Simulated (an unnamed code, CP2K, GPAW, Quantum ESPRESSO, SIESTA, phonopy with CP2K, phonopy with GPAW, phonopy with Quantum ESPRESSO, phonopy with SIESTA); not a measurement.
**Sb (Antimony): frozen phonons in the unit cell**

Wanted: relaxed cell and Γ modes of Sb (Antimony), from more than one program.

Method: DFT LDA, scalar-relativistic, plane waves, PAW (first level), in the unnamed code.

**What experiment says.**

For Sb, A7 (Sb-I) (quoted from earlier work, 4 K), “Effect of pressure on the Raman modes of antimony” (2006, arxiv:cond-mat/0608676) quotes earlier work: lattice constant a (a, hexagonal cell) 4.3007 Å.

For Sb, rhombohedral beta-phase (grey arsenic type) (bulk-thickness antimony), “Two-dimensional antimonene single crystals grown by van der Waals epitaxy” (2016, pmc:5116078) gives, by Raman spectroscopy, 532 nm excitation, Lorentz fit: Raman mode (A1g, out-of-plane) 149.2 cm⁻¹.

## Step 1: The starting structure

It takes space group R-3m (No. 166, trigonal). The conventional cell has a = 4.308 Å, b = 4.308 Å, c = 11.274 Å, α = 90.00°, β = 90.00°, γ = 120.00°. Sb has 3 Sb at 2.91 Å nearest.

## Step 2: A probe with smearing

A cheap run with smearing and empty bands tells whether the crystal has a gap, which sets the smearing width and the k meshes later on.

File input.yaml:

```yaml
crystal:
  lattice:
    - [2.1542, 1.24372795, 3.758]
    - [-2.1542, 1.24372795, 3.758]
    - [0.0, -2.4874559, 3.758]
  atoms:
    - { symbol: Sb, position: [0.23349, 0.23349, 0.23349] }
    - { symbol: Sb, position: [0.76651, 0.76651, 0.76651] }
kpoints:
  mp_grid: { grid: [6, 6, 6] }
hamiltonian:
  xc: lda
scf:
  occupations: { method: gaussian, width: 0.1 }
output:
  forces: true
  stress: true
  eigenvalues: true
```

Command:

```bash
dft run input.yaml --threads 4 --pin off --max-ram 9216MiB --backend cpu --events-out ev --progress --plain --runs-dir out
```

Numbers of over 12 decimals in the logs are rounded to 6 here.

The program printed:

```text
Engine: dft, x86_64-unknown-linux-gnu
Pseudopotentials: kind: paw
Pseudopotential: Sb, paw, valence charge 15, recommended cutoff 420 eV (normal), Sb.paw
Functional definition: SPW92
  exchange = slater_x
  correlation = pw_c
Crystal: 2 atoms, lattice volume = 60.411 Å³
Basis set: ecut = 420 eV, 1195 PW (Γ)
Bands: 19, of which v1, the nominal top of the filled ones, is band 15 counted from 1 (14 counted from 0)
Symmetry: 12 space group operations
Space group: R-3m (ITA 166), of the structure as read, at distance tolerance 3.9e-5 Å
k-points: 32 of 216
Non-local potential: Sb, projectors of the file, l = 0: 2, l = 1: 2, l = 2: 2, l = 3: 2
PAW form: soft (Blöchl's): semilocal exchange-correlation on the pseudo side does not see the compensation charge
PAW frozen core: Sb, regenerated for the run's functional, and the local potential with it (the file was generated under x = pbe(κ = 0.804, μ = 0.219515), c = pbe(β = 0.066725))
[...]
E_ewald      = -2934.870052
  E_core_change = 1.117647  (= ΣΔE_core)
  E_smearing   = -0.001756  (= −TS)
  E_closure    = 0.000000  (closes the sum)
  Σ components = -12671.649742   (vs F -12671.649742, Δ=0.00e0)
--- Forces (eV/Å), atoms counted from 1 ---
  atom   1  Sb    -0.00000000    -0.00000000    -0.07938230
  atom   2  Sb    -0.00000000     0.00000000     0.07938230
  max |Σ_I F_I| component: 2.78e-17 eV/Å
--- Stress (GPa, compression-positive) ---
       -1.055683       0.000000       0.000000
        0.000000      -1.055683       0.000000
        0.000000       0.000000      -1.250485
  P = ⅓ Tr σ = -1.1206 GPa (-11.206 kbar)
--- Band table (eV; the first three rows and the last of 32) ---
  k-point 0: bands = [... 11 lower, 4.7722, 7.6999, 7.9747, 7.9747, 11.8445, 12.4343, 12.4343, 14.9582]
  k-point 1: bands = [... 11 lower, 3.6512, 7.7464, 7.9139, 8.3614, 11.5322, 11.7181, 11.7748, 14.3623]
  k-point 2: bands = [... 11 lower, 1.6493, 7.8213, 7.8492, 8.8889, 10.4196, 10.5043, 10.7069, 15.4446]
  k-point 31: bands = [... 11 lower, 0.7026, 8.4707, 8.4707, 9.2309, 9.8880, 9.8880, 10.8146, 16.7533]
[key lines of the parts left out:]
SCF converged after 6 iterations
Free energy (F): -12671.649742 eV
Fermi energy:    9.760939 eV
```

Elapsed: 2 s, on 4 threads of Intel Xeon Platinum 8375C at 2.90GHz (Ice Lake), shared host; peak memory 0.4 GiB; 3.3 s of CPU time.

Worked out from the results:

| Quantity | Value |
| --- | --- |
| pressure | -1.121 GPa |
| volume per atom | 30.21 Å³ |
| gap on the k-mesh | 0 eV |

No gap opens on this mesh, so smearing is kept; the start stands at -1.1 GPa.

## Step 3: Relaxing the cell and atoms

Harmonic phonons need atoms free of forces, and the cell at zero pressure is wanted, so the reference level first brings cell and atoms to rest.

input.yaml, the sections that differ from step 2:

```yaml
kpoints:
  mp_grid: { grid: [12, 12, 12] }
output:
  forces: true
  stress: true
  eigenvalues: true
  write_density: true
  write_potential: true
  elf: true
  volumetric_format: npy
relax:
  adjacent_minimum: "off"
  f_tol: 0.005
  max_steps: 80
  cell: { stress_tol: 0.05 }
# crystal, hamiltonian, scf: as in step 2
```

The program printed:

```text
[...]
Crystal: 2 atoms, lattice volume = 60.411 Å³
Basis set: ecut = 420 eV, 1195 PW (Γ)
Bands: 19, of which v1, the nominal top of the filled ones, is band 15 counted from 1 (14 counted from 0)
Symmetry: 12 space group operations
[...]
k-points: 189 of 1728
[...]
SCF iter   1: F=—  HF=-12671.636884 eV  |F-HF|=—  |Δ(HF+E_count)|=         —  Δρ=6.55e-3  dr2=1.08e-2  ethr=1.77e-3  ⟨swp⟩=6.0  Hψ=18350  notcnv=0
[...]
SCF iter   6: F=-12671.630956 eV  HF=-12671.630956 eV  |F-HF|=3.37e-8  |Δ(HF+E_count)|=   5.14e-8  Δρ=7.44e-6  dr2=2.87e-8  ethr=3.33e-10  ⟨swp⟩=10.0  Hψ=27012  notcnv=0
SCF 1 converged in 6 iterations: F = -12671.630956 eV  dr2 = 2.87e-8
[...]
relax step   1: F+E_penalty+E_count = -12671.63095586 eV  Δ(F+E_penalty+E_count) = +0.000e0 eV  max|allowed force component| = 4.789e-2 eV/Å  Δτ_max = 0.0000 Å  P = -1.179 GPa  Ω = 60.411 Å³  (6 SCF iters, dr2 threshold 1.00e-7 eV, accepted)
[...]
relax step   2: F+E_penalty+E_count = -12671.63890944 eV  Δ(F+E_penalty+E_count) = -7.954e-3 eV  max|allowed force component| = 8.345e-2 eV/Å  Δτ_max = 0.0175 Å  P = +0.678 GPa  Ω = 58.063 Å³  energy of the carried Pulay correction = +5.426e-4 eV  (6 SCF iters, dr2 threshold 2.00e-7 eV, accepted)
[...]
relax step   4: F+E_penalty+E_count = -12671.64184294 eV  Δ(F+E_penalty+E_count) = -3.496e-4 eV  max|allowed force component| = 2.805e-2 eV/Å  Δτ_max = 0.0085 Å  P = -0.052 GPa  Ω = 58.338 Å³  energy of the carried Pulay correction = +4.780e-4 eV  (5 SCF iters, dr2 threshold 9.44e-8 eV, accepted)
[...]
relax step   6: F+E_penalty+E_count = -12671.64193707 eV  Δ(F+E_penalty+E_count) = -4.028e-5 eV  max|allowed force component| = 2.904e-4 eV/Å  Δτ_max = 0.0009 Å  P = +0.004 GPa  Ω = 58.345 Å³  energy of the carried Pulay correction = +4.763e-4 eV  (3 SCF iters, dr2 threshold 2.37e-8 eV, accepted)
[...]
relax step   7: F+E_penalty+E_count = -12671.64145239 eV  Δ(F+E_penalty+E_count) = +4.847e-4 eV  max|allowed force component| = 3.899e-4 eV/Å  Δτ_max = 0.0000 Å  P = +0.005 GPa  Ω = 58.345 Å³  stress off target by 7.54e-3 GPa  SCF on the basis re-selected at this cell (its energy is not comparable with the rows above)  (6 SCF iters)
basis re-selected at this cell: Δ(F+E_penalty+E_count) = +4.847e-4 eV, ΔP = +0.001 GPa vs the last step (what re-selecting the basis moved, of the pressure what is left beyond the Pulay correction that the steps carried, after the strain that the cell walked since its last selection, with what the two solves' SCF thresholds leave and, on support functions, any second-order correction that the steps lacked; it is no measure of the basis error at this ecutwfc). The dense FFT grid was sized anew with the basis: this SCF ran on 30×30×30 points, the steps before it on 32×32×32, so part of this shift can come from that change (see relax.cell in the input reference). [rest of the remark cut]
SCF converged after 6 iterations
Free energy (F): -12671.641452 eV
[...]
Internal energy: -12671.640823 eV  (E = F + TS)
E sigma→0 (E₀):  -12671.641138 eV
Entropy (-TS):   -0.000629 eV (-0.315 meV/atom)
Fermi energy:    10.191440 eV
[...]
--- Forces (eV/Å), atoms counted from 1 ---
  atom   1  Sb     0.00000000     0.00000000     0.00038989
  atom   2  Sb    -0.00000000    -0.00000000    -0.00038989
  max |Σ_I F_I| component: 9.25e-18 eV/Å
--- Stress (GPa, compression-positive) ---
        0.004346       0.000000      -0.000000
        0.000000       0.004346      -0.000000
       -0.000000      -0.000000       0.007537
  P = ⅓ Tr σ = 0.0054 GPa (0.054 kbar)
--- Band table (eV; the first three rows and the last of 189) ---
  k-point 0: bands = [... 11 lower, 5.4891, 8.2549, 8.3935, 8.3935, 12.6075, 13.0916, 13.0916, 15.3040]
  k-point 1: bands = [... 11 lower, 5.1008, 8.2777, 8.3854, 8.5844, 12.5113, 12.8634, 12.8634, 14.9904]
  k-point 2: bands = [... 11 lower, 4.2158, 8.2995, 8.3707, 8.9560, 12.1338, 12.2989, 12.3217, 14.8359]
  k-point 188: bands = [... 11 lower, 0.9590, 8.9724, 8.9724, 9.7656, 10.1823, 10.1823, 11.1798, 17.6268]
--- Relaxed structure (6 steps of the walk, 6 accepted, 1 SCFs on fresh bases) ---
  F+E_penalty+E_count = -12671.64145239 eV   max|allowed force component| = 3.899e-4 eV/Å   (the final SCF, on the basis selected at the relaxed cell)
  cell:  # Å, volume = 58.3453 Å³
    - [2.147115, 1.239638, 3.653460]
    - [-2.147115, 1.239638, 3.653460]
    - [0, -2.479275, 3.653460]
  atoms:
    - { symbol: Sb, position: [0.235910, 0.235910, 0.235910] }
    - { symbol: Sb, position: [0.764090, 0.764090, 0.764090] }
```

The job ended after 21 s (4 threads; peak memory 0.58 GiB; 78 s of CPU time).

The steps of the relaxation:

| step | energy less that of the first step (eV) | largest force component (eV/Å) | pressure (GPa) | volume (Å³) |
| --- | --- | --- | --- | --- |
| 1 | 0.0000 | 0.0479 | -1.18 | 60.41 |
| 2 | -0.0080 | 0.0835 | 0.68 | 58.06 |
| 3 | -0.0105 | 0.0279 | 0.09 | 58.44 |
| 4 | -0.0109 | 0.0281 | -0.05 | 58.34 |
| 5 | -0.0109 | 0.0120 | 0.02 | 58.34 |
| 6 | -0.0110 | 0.0003 | 0.00 | 58.35 |
| 7* | -0.0105 | 0.0004 | 0.01 | 58.35 |

Relaxation steps marked * repeat the geometry before them on a plane-wave basis chosen anew for their cell, so energy and pressure can jump there.

Forces are held to the 12 operations that the run works with; a distortion that breaks them can't arise in this run.

| conventional cell, symmetrised | before | after | change |
| --- | --- | --- | --- |
| a (Å) | 4.308 | 4.294 | -0.3 % |
| b (Å) | 4.308 | 4.294 | -0.3 % |
| c (Å) | 11.274 | 10.960 | -2.8 % |
| volume (Å³/atom) | 30.21 | 29.17 | -3.4 % |

The atoms that moved most (Å, as changes of fractional coordinates times the final cell):

| atom | dx | dy | dz | length |
| --- | --- | --- | --- | --- |
| Sb1 | 0.000 | 0.000 | 0.027 | 0.027 |
| Sb2 | 0.000 | 0.000 | -0.027 | 0.027 |

The relaxed structure:

```xyz
2
Lattice="2.1471 1.2396 3.6535 -2.1471 1.2396 3.6535 0.0000 -2.4793 3.6535" Properties=species:S:1:pos:R:3 pbc="T T T"
Sb    0.0000    0.0000    2.5857
Sb    0.0000    0.0000    8.3747
```

Worked out from the results:

| Quantity | Value |
| --- | --- |
| pressure | 0.005409 GPa |
| volume per atom | 29.17 Å³ |

## Step 4: Tight relaxation

Linear response wants forces and stress near zero, so the relaxation is tightened. Mesh or smearing change with it, which can move the cell a little.

File input.yaml:

```yaml
crystal:
  lattice:
    - [2.1471153188, 1.2396376073, 3.6534603468]
    - [-2.1471153188, 1.2396376073, 3.6534603468]
    - [0.0, -2.4792752146, 3.6534603468]
  atoms:
    - { symbol: Sb, position: [0.2359095335, 0.2359095335, 0.2359095335] }
    - { symbol: Sb, position: [0.7640904665, 0.7640904665, 0.7640904665] }
kpoints:
  mp_grid: { grid: [12, 12, 12] }
hamiltonian:
  xc: lda
scf:
  occupations: { method: methfessel_paxton, width: 0.15 }
output:
  forces: true
  stress: true
  eigenvalues: true
relax:
  adjacent_minimum: "off"
  f_tol: 0.001
  max_steps: 60
  cell: { stress_tol: 0.01 }
```

The program printed:

```text
[...]
Crystal: 2 atoms, lattice volume = 58.345 Å³
Basis set: ecut = 420 eV, 1153 PW (Γ)
Bands: 19, of which v1, the nominal top of the filled ones, is band 15 counted from 1 (14 counted from 0)
Symmetry: 12 space group operations
[...]
k-points: 189 of 1728
[...]
SCF iter   1: F=—  HF=-12671.647064 eV  |F-HF|=—  |Δ(HF+E_count)|=         —  Δρ=6.54e-3  dr2=1.05e-2  ethr=1.77e-3  ⟨swp⟩=5.8  Hψ=18014  notcnv=0
[...]
SCF iter   6: F=-12671.640839 eV  HF=-12671.640839 eV  |F-HF|=1.22e-8  |Δ(HF+E_count)|=   1.02e-6  S|Δr|=    0.00e0  Δρ=4.98e-6  dr2=1.22e-8  ethr=3.33e-10  ⟨swp⟩=4.7  Hψ=19731  notcnv=0
SCF 1 converged in 6 iterations: F = -12671.640839 eV  dr2 = 1.22e-8
[...]
relax step   1: F+E_penalty+E_count = -12671.64083874 eV  Δ(F+E_penalty+E_count) = +0.000e0 eV  max|allowed force component| = 5.370e-3 eV/Å  Δτ_max = 0.0000 Å  P = +0.012 GPa  Ω = 58.345 Å³  (6 SCF iters, dr2 threshold 1.00e-7 eV, accepted)
[...]
relax step   2: F+E_penalty+E_count = -12671.64083411 eV  Δ(F+E_penalty+E_count) = +4.626e-6 eV  max|allowed force component| = 3.365e-3 eV/Å  Δτ_max = 0.0011 Å  P = +0.001 GPa  Ω = 58.377 Å³  energy of the carried Pulay correction = -7.588e-6 eV  (4 SCF iters, dr2 threshold 1.80e-9 eV, accepted)
[...]
relax step   4: F+E_penalty+E_count = -12671.64084373 eV  Δ(F+E_penalty+E_count) = -5.999e-6 eV  max|allowed force component| = 3.758e-4 eV/Å  Δτ_max = 0.0000 Å  P = -0.001 GPa  Ω = 58.373 Å³  stress off target by 2.80e-3 GPa  SCF on the basis re-selected at this cell (its energy is not comparable with the rows above)  (5 SCF iters)
basis re-selected at this cell: Δ(F+E_penalty+E_count) = -5.999e-6 eV, ΔP = -0.000 GPa vs the last step (what re-selecting the basis moved, of the pressure what is left beyond the Pulay correction that the steps carried, after the strain that the cell walked since its last selection, with what the two solves' SCF thresholds leave and, on support functions, any second-order correction that the steps lacked; it is no m [...]
SCF converged after 5 iterations
Stability not checked: this state was not tested for a lower state beside it, because cold or Methfessel-Paxton smearing, or corrected tetrahedra, fill the levels in a way that the test cannot read (fill_not_monotonic; see scf.lower_state_search)
Free energy (F): -12671.640844 eV
[...]
Internal energy: -12671.642084 eV  (E = F + TS)
E sigma→0 (E₀):  -12671.641154 eV
Entropy (-TS):   0.001240 eV (0.620 meV/atom)
Fermi energy:    10.196358 eV
[...]
--- Forces (eV/Å), atoms counted from 1 ---
  atom   1  Sb     0.00000000     0.00000000    -0.00037576
  atom   2  Sb    -0.00000000    -0.00000000     0.00037576
  max |Σ_I F_I| component: 9.25e-18 eV/Å
--- Stress (GPa, compression-positive) ---
       -0.002503       0.000000      -0.000000
        0.000000      -0.002503      -0.000000
       -0.000000      -0.000000       0.002801
  P = ⅓ Tr σ = -0.0007 GPa (-0.007 kbar)
--- Band table (eV; the first three rows and the last of 189) ---
  k-point 0: bands = [... 11 lower, 5.4803, 8.2522, 8.3854, 8.3854, 12.5946, 13.0824, 13.0824, 15.2979]
  k-point 1: bands = [... 11 lower, 5.0924, 8.2743, 8.3771, 8.5765, 12.4994, 12.8548, 12.8551, 14.9843]
  k-point 2: bands = [... 11 lower, 4.2080, 8.2954, 8.3622, 8.9481, 12.1241, 12.2925, 12.3146, 14.8285]
  k-point 188: bands = [... 11 lower, 0.9588, 8.9620, 8.9620, 9.7531, 10.1770, 10.1770, 11.1738, 17.6153]
--- Relaxed structure (3 steps of the walk, 3 accepted, 1 SCFs on fresh bases) ---
[...]
cell:  # Å, volume = 58.3726 Å³
    - [2.147574, 1.239903, 3.653605]
    - [-2.147574, 1.239903, 3.653605]
    - [0, -2.479805, 3.653605]
  atoms:
    - { symbol: Sb, position: [0.235843, 0.235843, 0.235843] }
    - { symbol: Sb, position: [0.764157, 0.764157, 0.764157] }
```

The job ended after 11 s (4 threads; peak memory 0.56 GiB).

Little changed from the start: no atom moved by 0.005 Å and no cell edge by 0.1 %.

Numbers from this step:

* pressure: -7.35e-4 GPa
* volume per atom: 29.19 Å³

The pressure is down to 7.3e-4 GPa, small enough for phonons.

## Step 5: Reference phonons by linear response

Linear response needs no supercell and no finite shift, so it serves as the reference.

File input.yaml:

```yaml
crystal:
  lattice:
    - [2.1475744197, 1.2399026693, 3.6536051885]
    - [-2.1475744197, 1.2399026693, 3.6536051885]
    - [0.0, -2.4798053386, 3.6536051885]
  atoms:
    - { symbol: Sb, position: [0.2358434817, 0.2358434817, 0.2358434817] }
    - { symbol: Sb, position: [0.7641565183, 0.7641565183, 0.7641565183] }
kpoints:
  mp_grid: { grid: [12, 12, 12] }
hamiltonian:
  xc: lda
scf:
  occupations: { method: fermi_dirac, width: 0.1 }
output:
  eigenvalues: true
phonons:
  method: dfpt
```

The program printed:

```text
[...]
Crystal: 2 atoms, lattice volume = 58.373 Å³
Basis set: ecut = 420 eV, 1153 PW (Γ), exchange–correlation on 60×60×60 points (8 copies of the dense FFT grid, shifted against one another)
Bands: 19, of which v1, the nominal top of the filled ones, is band 15 counted from 1 (14 counted from 0)
Symmetry: 12 space group operations
k-points: 476 of 1728 (irreducible under 2 space group operations, time reversal used)
[...]
SCF iter   1: F=—  HF=-12671.651486 eV  |F-HF|=—  |Δ(HF+E_count)|=         —  Δρ=6.48e-3  dr2=1.04e-2  ethr=1.77e-3  ⟨swp⟩=6.0  Hψ=46194  notcnv=0
[...]
SCF iter  10: F=-12671.645226 eV  HF=-12671.645226 eV  |F-HF|=5.46e-12  |Δ(HF+E_count)|=  2.00e-11  Δρ=8.16e-8  dr2=8.03e-12  ethr=1.00e-12  ⟨swp⟩=5.0  Hψ=38669  notcnv=0
SCF 1 converged in 10 iterations: F = -12671.645226 eV  dr2 = 8.03e-12
[...]
DFPT response loops at Γ: preconditioner auto → Kerker (q_TF=auto, 2.442 Å⁻¹) (partly filled bands, converged f_vac=0.000); β = 1.00, the filter's whole step (`scf.mixing.beta` (0.50) is not read by the response loops under this deck's `scf.mixing.preconditioner`; to damp them name `kerker` or `kerker_dos`, under which they read `scf.mixing.beta`, and type it under 1.00, their step now; both keys bind the ground state too); Broyden in place of MSR1
SCF converged after 10 iterations
Free energy (F): -12671.645226 eV
[...]
Internal energy: -12671.633663 eV  (E = F + TS)
E sigma→0 (E₀):  -12671.639444 eV
Entropy (-TS):   -0.011563 eV (-5.781 meV/atom)
Fermi energy:    10.169141 eV
[...]
--- Band table (eV; the first three rows and the last of 476) ---
  k-point 0: bands = [... 11 lower, 5.4795, 8.2515, 8.3848, 8.3848, 12.5931, 13.0821, 13.0821, 15.2979]
  k-point 1: bands = [... 11 lower, 5.0916, 8.2736, 8.3766, 8.5759, 12.4979, 12.8546, 12.8549, 14.9843]
  k-point 2: bands = [... 11 lower, 4.2072, 8.2947, 8.3616, 8.9476, 12.1229, 12.2924, 12.3144, 14.8284]
  k-point 475: bands = [... 11 lower, 0.9588, 8.9612, 8.9612, 9.7516, 10.1771, 10.1771, 11.1736, 17.6148]
--- Phonons (Γ-DFPT): 2 representative perturbations + reference, on 476 of 1728 k-points (Σ response iterations 6) ---
  k mesh reduced under 2 symmetry operations, with k and −k counted as one. Each operation leaves every solved perturbation unchanged. A smaller set is not used because it would not reduce the number of displacements times k-points to solve
  ASR residual: 2.307e-5 → 0.000e0 eV/Å²; symmetrization residual: 4.143e-5 eV/Å²
  ASR residual per site (eV/Å²): 2.31e-5 2.31e-5
  Γ frequencies (cm⁻¹): 0.00 0.00 0.00 89.44 89.44 137.55
  non-analytic LO–TO correction: not included (Born effective charges unavailable; polar crystals: no LO–TO splitting at Γ)
```

Wall time 36 s (4 threads); peak memory 1.8 GiB; 2.2 min of CPU time.

Worked out from the results:

| Quantity | Value |
| --- | --- |
| sum-rule residual before enforcement | 2.31e-5 eV/Å² |
| highest optical zone-centre mode (no LO-TO term) | 137.6 cm⁻¹ |
| lowest optical zone-centre mode | 89.44 cm⁻¹ |

No LO-TO term; unit eigenvectors of the mass-weighted matrix. Modes at Γ:

| mode | frequency (cm⁻¹) |
| --- | --- |
| 1 | 0.0 |
| 2 | 0.0 |
| 3 | 0.0 |
| 4 | 89.4 |
| 5 | 89.4 |
| 6 | 137.5 |

Displacements in mode 5 (89.4 cm⁻¹), the largest set to 1:
```
Sb1  0.00  1.00  0.00
Sb2  0.00 -1.00  0.00
```

Displacements in mode 6 (137.5 cm⁻¹), the largest set to 1:
```
Sb1  0.00  0.00 -1.00
Sb2  0.00  0.00  1.00
```

The lowest optical mode at Γ lies at 89 cm⁻¹.

(Continued in part 2 of 3.)

[Host names and launcher messages were left out of these logs when they were recorded.]

[Logs are printed without paths, hosts, clocks, repeated set-up lines and the standing remarks that a program may print on its own settings, such as how far it seeks lower states.]

[Hosts, paths, dates, database ids (printed as entryN), source tags and the programs' standing remarks are cut or masked in the printed files.]

[This study's Quantum ESPRESSO runs used version 7.5.]
